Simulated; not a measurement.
# Angle-resolved view of monolayer BiBr3

Aim: the bands that angle-resolved photoemission would see on monolayer BiBr3, and the vacuum level. Spin–orbit coupling is left out of the bands unless a step names it.

Method: DFT, r2SCAN, plane-wave PAW, default files, scalar-relativistic, in the first sound run; inputs show where later runs differ.

## (1) The structure

Symmetry: C2/m, No. 12, monoclinic system. The conventional cell has a = 7.249 Å, b = 12.528 Å, c = 6.849 Å, α = 90.00°, β = 110.68°, γ = 90.00°. Nearest to Bi lie 6 Br at 2.79 to 2.84 Å. Nearest to Br lie 2 Bi at 2.80 to 2.84 Å. Nearest to Br lie 2 Bi at 2.79 Å. Farther neighbours and most contacts between anions are not listed.

Structure file:

```cif
data_structure
_symmetry_space_group_name_H-M 'P 1'
_symmetry_Int_Tables_number 1
_cell_length_a 7.2370
_cell_length_b 7.2370
_cell_length_c 6.8490
_cell_angle_alpha 100.187
_cell_angle_beta 100.187
_cell_angle_gamma 119.891
_cell_volume 290.96
loop_
_atom_site_label
_atom_site_type_symbol
_atom_site_fract_x
_atom_site_fract_y
_atom_site_fract_z
_atom_site_occupancy
Bi1 Bi 0.17500 0.82500 0.00000 1
Bi2 Bi 0.82500 0.17500 0.00000 1
Br3 Br 0.96200 0.60000 0.26400 1
Br4 Br 0.40000 0.03800 0.73600 1
Br5 Br 0.03800 0.40000 0.73600 1
Br6 Br 0.60000 0.96200 0.26400 1
Br7 Br 0.77600 0.77600 0.79800 1
Br8 Br 0.22400 0.22400 0.20200 1
```

## (2) The crystal that the slab is cut from

The crystal itself, as given and without relaxation, is the reference for what the surface changes.

input.yaml

```yaml
crystal:
  lattice:
    - [3.6245, -6.264, 0.0]
    - [3.6245, 6.264, 0.0]
    - [-2.4187126429, 0.0, 6.4077008475]
  atoms:
    - { symbol: Bi, position: [0.175, 0.825, 0.0] }
    - { symbol: Bi, position: [0.825, 0.175, 0.0] }
    - { symbol: Br, position: [0.962, 0.6, 0.264] }
    - { symbol: Br, position: [0.4, 0.038, 0.736] }
    - { symbol: Br, position: [0.038, 0.4, 0.736] }
    - { symbol: Br, position: [0.6, 0.962, 0.264] }
    - { symbol: Br, position: [0.776, 0.776, 0.798] }
    - { symbol: Br, position: [0.224, 0.224, 0.202] }
kpoints:
  mp_grid: { grid: [6, 6, 4] }
scf:
  occupations: { method: fermi_dirac, width: 0.02 }
  n_extra_bands: 16
hamiltonian:
  xc: r2scan
  pseudopotentials: { kind: paw }
output:
  forces: true
  stress: true
  efg: { contact_densities: true }
  dos:
    projected: true
    de: 0.05
    e_range: [-30, 12]
    nscf_kmesh: { grid: [8, 8, 6] }
```

The run is started by

```
$ dft run input.yaml --threads 4 --pin off --max-ram 8192MiB --backend cpu --events-out ev --progress --plain --runs-dir out
```

Numbers of over 12 decimals in the logs are rounded to 6 here.

The program printed:

```text
scf.n_extra_bands = 16 over 36 filled bands (N_el = 72.0): the run solves 52 bands
Bi: output.efg is read without spin–orbit coupling, which moves field gradients at and beside such atoms by some per cent and up to a factor of two; PAW files take it under magnetization.noncollinear and magnetization.spin_orbit
Engine: dft, x86_64-unknown-linux-gnu
Pseudopotentials: kind: paw
Pseudopotential: Bi, paw, valence charge 15, recommended cutoff 500 eV (meta_gga), Bi.paw
Pseudopotential: Br, paw, valence charge 7, recommended cutoff 500 eV (meta_gga), Br.paw
Functional definition: r2SCAN
  parameter k0 = 0.174
  parameter k1 = 0.065
  parameter a1 = 4.9479
  exchange = r2scan_x(k0 = k0, k1 = k1, a1 = a1)
  correlation = r2scan_c
Crystal: 8 atoms, lattice volume = 290.959 Å³
Basis set: ecut = 500 eV, 7385 PW (Γ), exchange–correlation on 216×216×200 points (64 copies of the dense FFT grid, shifted against one another)
Bands: 52, of which v1, the nominal top of the filled ones, is band 36 counted from 1 (35 counted from 0)
Symmetry: 4 space group operations
Space group: C2/m (ITA 12), of the structure as read, at distance tolerance 6.6e-5 Å
k-points: 47 of 144
Non-local potential: Bi, projectors of the file, l = 0: 2, l = 1: 2, l = 2: 2, l = 3: 2
Non-local potential: Br, projectors of the file, l = 0: 2, l = 1: 2, l = 2: 2
PAW form: soft (Blöchl's): semilocal exchange-correlation on the pseudo side does not see the compensation charge
PAW frozen core: Bi, regenerated for the run's functional (the file was generated under x = pbe(κ = 0.804, μ = 0.219515), c = pbe(β = 0.066725))
PAW frozen core: Br, regenerated for the run's functional (the file was generated under x = pbe(κ = 0.804, μ = 0.219515), c = pbe(β = 0.066725))
PAW one-centre angular grid: Bi, 590 points (default); XC on 160 Gauss nodes
PAW one-centre angular grid: Br, 302 points (default); XC on 160 Gauss nodes
Initial density: superposition of atomic densities (neutral atoms: chi_scale 0, normalization atom), corrected by the library's trained network
Initial wavefunctions: pseudopotential atomic-orbital guess
Functional: x = r2scan, c = r2scan; τ floored in thin density (d = 2e-4 eV/Å³)
SCF iter   1: F=—  HF=-41585.478024 eV  |F-HF|=—  |Δ(HF+E_count)|=         —  Δρ=2.93e-3  dr2=5.87e-2  dr2_τ=2.75e-2  ethr=1.77e-3  ⟨swp⟩=9.4  Hψ=13042  notcnv=0  defer=121
preconditioner: auto → Resta (q_TF=auto, 2.162 Å⁻¹)  ε∞=2.6  [insulator: Δε(μ)=2.986 eV  Ē_g=12.501 eV  σ=0.020 eV  W_gap=1.00  n_scr=48 (ndim 8)  ℏωp=15.7 eV  f_vac=0.136  D(μ)=0.00/eV (n_scr^D=0)  ε∞_Penn≈2.6]
SCF iter   2: F=—  HF=-41585.511205 eV  |F-HF|=—  |Δ(HF+E_count)|=   3.32e-2  Δρ=1.39e-3  dr2=6.01e-3  dr2_τ=5.25e-4  ethr=8.16e-5  ⟨swp⟩=3.0  Hψ=4343  notcnv=0  defer=469
SCF iter   3: F=—  HF=-41585.512483 eV  |F-HF|=—  |Δ(HF+E_count)|=   1.28e-3  Δρ=4.57e-4  dr2=6.54e-4  dr2_τ=2.26e-5  ethr=8.35e-6  ⟨swp⟩=3.0  Hψ=3587  notcnv=0  defer=469
SCF iter   4: F=—  HF=-41585.512604 eV  |F-HF|=—  |Δ(HF+E_count)|=   1.21e-4  Δρ=7.58e-5  dr2=1.60e-5  dr2_τ=1.13e-6  ethr=9.08e-7  ⟨swp⟩=2.0  Hψ=2915  notcnv=0  defer=469
SCF iter   5: F=—  HF=-41585.512751 eV  |F-HF|=—  |Δ(HF+E_count)|=   1.47e-4  Δρ=1.89e-5  dr2=1.01e-6  dr2_τ=6.11e-8  ethr=2.22e-8  ⟨swp⟩=2.0  Hψ=3118  notcnv=0  defer=469
SCF iter   6: F=-41585.512752 eV  HF=-41585.512752 eV  |F-HF|=1.77e-8  |Δ(HF+E_count)|=   1.08e-6  Δρ=3.82e-6  dr2=7.86e-8  dr2_τ=1.76e-9  ethr=1.39e-10  ⟨swp⟩=14.9  Hψ=16249  notcnv=0
SCF 1 converged in 6 iterations: F = -41585.512752 eV  dr2 = 7.86e-8
  greatest PAW one-centre occupation: 0.989 electrons in one spin orbital (limit 2), on the Bi atom at site 1 (counted from 0), in its partial waves of l = 2
NSCF: frozen V_eff on 114 k-points
SCF converged after 6 iterations
Free energy (F): -41585.512752 eV
Harris-Foulkes:  -41585.512752 eV  (|F-HF|=1.77e-8)
Internal energy: -41585.512752 eV  (E = F + TS)
E sigma→0 (E₀):  -41585.512752 eV
Fermi energy:    3.828843 eV
--- Per-component energies (eV) ---
  E_band       = -574.014782
  E_kinetic    = 1406.399130
  E_local      = -6190.677622  (includes V_loc(G=0)·N_el)
  E_nonlocal   = 1550.055669
  E_hartree    = 2130.447357
  E_xc         = -1788.934985
  E_vxc        = -1003.452225  (∫ρ·V_xc dr)
  E_paw        = -34997.072082  (= ΣΔE_a)
  E_vpaw       = -653.681668  (= ΣTr[D̂ρ^β])
  E_aug_tail   = -0.000538  (compensation charges beyond the density's cutoff)
  E_vtau       = 56.439381  (kinetic-family band-sum trace: ∫τ·v_τ [+ j·A + Jᵃ·Aᵃ] dr)
  E_ewald      = -3696.531613
  E_core_change = 0.801932  (= ΣΔE_core)
  E_smearing   = -0.000000  (= −TS)
  E_closure    = -0.000000  (closes the sum)
  Σ components = -41585.512752   (vs F -41585.512752, Δ=0.00e0)
--- Forces (eV/Å), atoms counted from 1 ---
  atom   1  Bi     0.00000000    -0.02023227     0.00000000
  atom   2  Bi     0.00000000     0.02023227    -0.00000000
  atom   3  Br    -0.31249924     0.21079845     0.45969882
  atom   4  Br     0.31249924     0.21079845    -0.45969882
  atom   5  Br     0.31249924    -0.21079845    -0.45969882
  atom   6  Br    -0.31249924    -0.21079845     0.45969882
  atom   7  Br    -0.69511958     0.00000000    -1.01541570
  atom   8  Br     0.69511958    -0.00000000     1.01541570
  max |Σ_I F_I| component: 2.22e-16 eV/Å
--- Stress (GPa, compression-positive) ---
        3.895925      -0.000000       0.190522
       -0.000000       2.483612      -0.000000
        0.190522      -0.000000       4.024853
  P = ⅓ Tr σ = 3.4681 GPa (34.681 kbar)
--- PAW observables at the nuclei: V_zz in 10²¹ V/m², potentials from the cell's mean, atoms counted from 1 ---
  atom   1  Bi V_zz =    -4.645884   η = 0.1952   by run symmetry: allowed
            electrostatic potential = -17822.602977 V   contact ρ = 17899353.972066 e/Å³
  atom   2  Bi V_zz =    -4.645884   η = 0.1952   by run symmetry: allowed
            electrostatic potential = -17822.602977 V   contact ρ = 17899353.972066 e/Å³
  atom   3  Br V_zz =   -21.936926   η = 0.0944   by run symmetry: allowed
            electrostatic potential = -4905.935024 V   contact ρ = 293004.534033 e/Å³
  atom   4  Br V_zz =   -21.936926   η = 0.0944   by run symmetry: allowed
            electrostatic potential = -4905.935024 V   contact ρ = 293004.534033 e/Å³
  atom   5  Br V_zz =   -21.936926   η = 0.0944   by run symmetry: allowed
            electrostatic potential = -4905.935024 V   contact ρ = 293004.534033 e/Å³
  atom   6  Br V_zz =   -21.936926   η = 0.0944   by run symmetry: allowed
            electrostatic potential = -4905.935024 V   contact ρ = 293004.534033 e/Å³
  atom   7  Br V_zz =   +22.468406   η = 0.9473   by run symmetry: allowed
            electrostatic potential = -4905.969918 V   contact ρ = 293003.342326 e/Å³
  atom   8  Br V_zz =   +22.468406   η = 0.9473   by run symmetry: allowed
            electrostatic potential = -4905.969918 V   contact ρ = 293003.342326 e/Å³
--- Band table (eV; the first three rows and the last of 47) ---
  k-point 0: bands = [... 32 lower, 1.3599, 1.6774, 1.7019, 2.1110, 5.4448, 6.2205, 6.5182, 6.8323, ... 12 higher]
  k-point 1: bands = [... 32 lower, 1.2784, 1.5170, 2.0182, 2.1325, 5.3656, 6.3388, 6.3688, 7.0217, ... 12 higher]
  k-point 2: bands = [... 32 lower, 1.2232, 1.6198, 2.0892, 2.2412, 5.2933, 6.2651, 6.4991, 7.0256, ... 12 higher]
  k-point 46: bands = [... 32 lower, 1.3617, 1.4304, 1.8787, 2.1502, 5.7547, 6.1486, 6.8044, 6.8341, ... 12 higher]
```

Run time: 39 s. Hardware: 4 threads of Intel Xeon at 2.60GHz (Ice Lake), shared host; peak memory 1.8 GiB.

In the SCF lines HF is the Harris–Foulkes energy and dr2 the Hartree energy of the density residual, in eV; the loop may stop once dr2 is under the threshold and the program's other checks hold. Hψ counts applications of the Hamiltonian.

This step gave:

| Quantity | Value |
| --- | --- |
| free energy | -41585.5128 eV |
| Fermi energy | 3.829 eV |
| symmetry operations | 4 |
| pressure | 3.468 GPa |
| gap on the k-mesh | 2.954 eV |
| zero of energy | valence-band maximum |
| share of occupied states in no projected shell | 0.0041 of the occupied states in the window |

The DOS has structure finer than the step of the table below, so its rows give means over 1 eV, whole bins alone (the curve runs from -24.7 to 9.23 eV). Peaks (eV: height): total -23.2: 160, -14.0: 30.8, -1.1: 22.2; Br 4p -3.8: 6.76, -1.8: 12.2, -1.1: 21.8, -0.3: 8.39; Bi 6s -15.0: 1.23, -10.1: 3.43, -9.5: 3.36, -0.3: 1.33; Bi 6p 3.4: 5.08, 3.9: 4.90, 4.5: 5.17, 4.7: 6.60; Br 4s -15.0: 5.50, -14.3: 19.5, -14.0: 29.8.

Table of DOS by E, zero at the valence-band maximum; means over each step; values in states/eV/cell:

```csv
E (eV),total,Br 4p,Bi 6s,Bi 6p,Br 4s,Bi 5d
-24,0,0,0,0,0,0
-23,20.0,0.0262,8.5e-5,0.00102,0.0239,19.9
-22,0,0,0,0,0,0
-21,0,0,0,0,0,0
-20,0,0,0,0,0,0
-19,0,0,0,0,0,0
-18,0,0,0,0,0,0
-17,0,0,0,0,0,0
-16,0,0,0,0,0,0
-15,3.09,0.0671,0.463,0.170,2.39,0.00165
-14,8.91,0.0237,0.0560,0.651,8.15,0.0236
-13,0,0,0,0,0,0
-12,0,0,0,0,0,0
-11,0.0799,0.0128,0.0654,8.9e-5,0.00138,0
-10,2.48,0.357,1.84,0.0104,0.273,2.5e-4
-9,1.44,0.177,0.948,0.00575,0.302,0
-8,0,0,0,0,0,0
-7,0,0,0,0,0,0
-6,0,0,0,0,0,0
-5,0,0,0,0,0,0
-4,5.56,3.74,0.00222,1.61,0.152,0.00141
-3,5.64,4.15,0.00777,1.30,0.126,0.00297
-2,7.78,7.42,0.0287,0.222,0.0393,0.00966
-1,13.5,13.2,0.0987,0.0751,0.0176,0.0108
0,3.53,3.02,0.471,0.0116,0.00326,4.9e-4
1,0,0,0,0,0,0
2,0,0,0,0,0,0
3,1.74,0.395,4.6e-4,1.16,0.125,0
4,5.46,1.52,0.00188,3.41,0.234,2.6e-4
5,4.79,1.55,4.6e-4,2.77,0.132,0
6,0.00267,9.5e-4,0,0.00159,0,0
7,1.17,0.00699,5.2e-4,0.00627,5.7e-4,0
8,6.31,0.0431,0.00195,0.0622,0.00402,0
```

Recipe: projected DOS times atomic cross section and asymmetry factor (unpolarised light, 45° from the beam), occupied states only, Fermi edge at 77 K, a Lorentzian width of 0.2 eV growing by 0.05 eV per eV of binding energy, and a resolution of 0.45 eV. Curves are cut 10 eV under the photon energy, above any shell that the free atom's threshold puts out of reach, or at the lower edge of the window: 11.2 eV at 21.2 eV, 24.7 eV at 100 eV, 24.7 eV at 1486.7 eV, 24.7 eV at 2984.3 eV and 24.7 eV at 8047.8 eV. Matrix elements of the solid and inelastic losses aren't modelled, nor non-dipole terms, which matter above 3 keV.

Share of each shell in the spectrum's area (%), by photon energy:

```csv
shell,21.2 eV,100 eV,1486.7 eV,2984.3 eV,8047.8 eV
Bi 6s,1.6,0.7,1.7,2.2,4.6
Bi 6p,4.2,0.9,1.2,1.6,2.8
Bi 5d,0.0,79.0,64.6,66.6,61.5
Br 4s,0.0,7.4,10.5,11.7,17.1
Br 4p,94.2,12.0,22.0,17.9,14.1
```

Cross sections used, in Mb an electron:

```csv
shell,21.2 eV,100 eV,1486.7 eV,2984.3 eV,8047.8 eV
Bi 6s,0.44,0.016,5.5e-4,1.8e-4,3.0e-5
Bi 6p,1.4,0.019,3.6e-4,1.2e-4,1.7e-5
Bi 5d,-,0.42,0.0041,0.0010,7.5e-5
Br 4s,-,0.072,0.0013,3.3e-4,3.9e-5
Br 4p,3.2,0.032,8.7e-4,1.6e-4,9.9e-6
```

[end of part 1 of 4]

[Logs are printed without paths, hosts, clocks, repeated set-up lines and the standing remarks that a program may print on its own settings, such as how far it seeks lower states.]

[Hosts, paths, dates, database ids (printed as entryN), source tags and the programs' standing remarks are cut or masked in the printed files.]

[Maps of the electrostatic potential energy from the program leave out the sawtooth potential of an applied field or a dipole correction, so their vacuum need not be flat; work functions include it.]
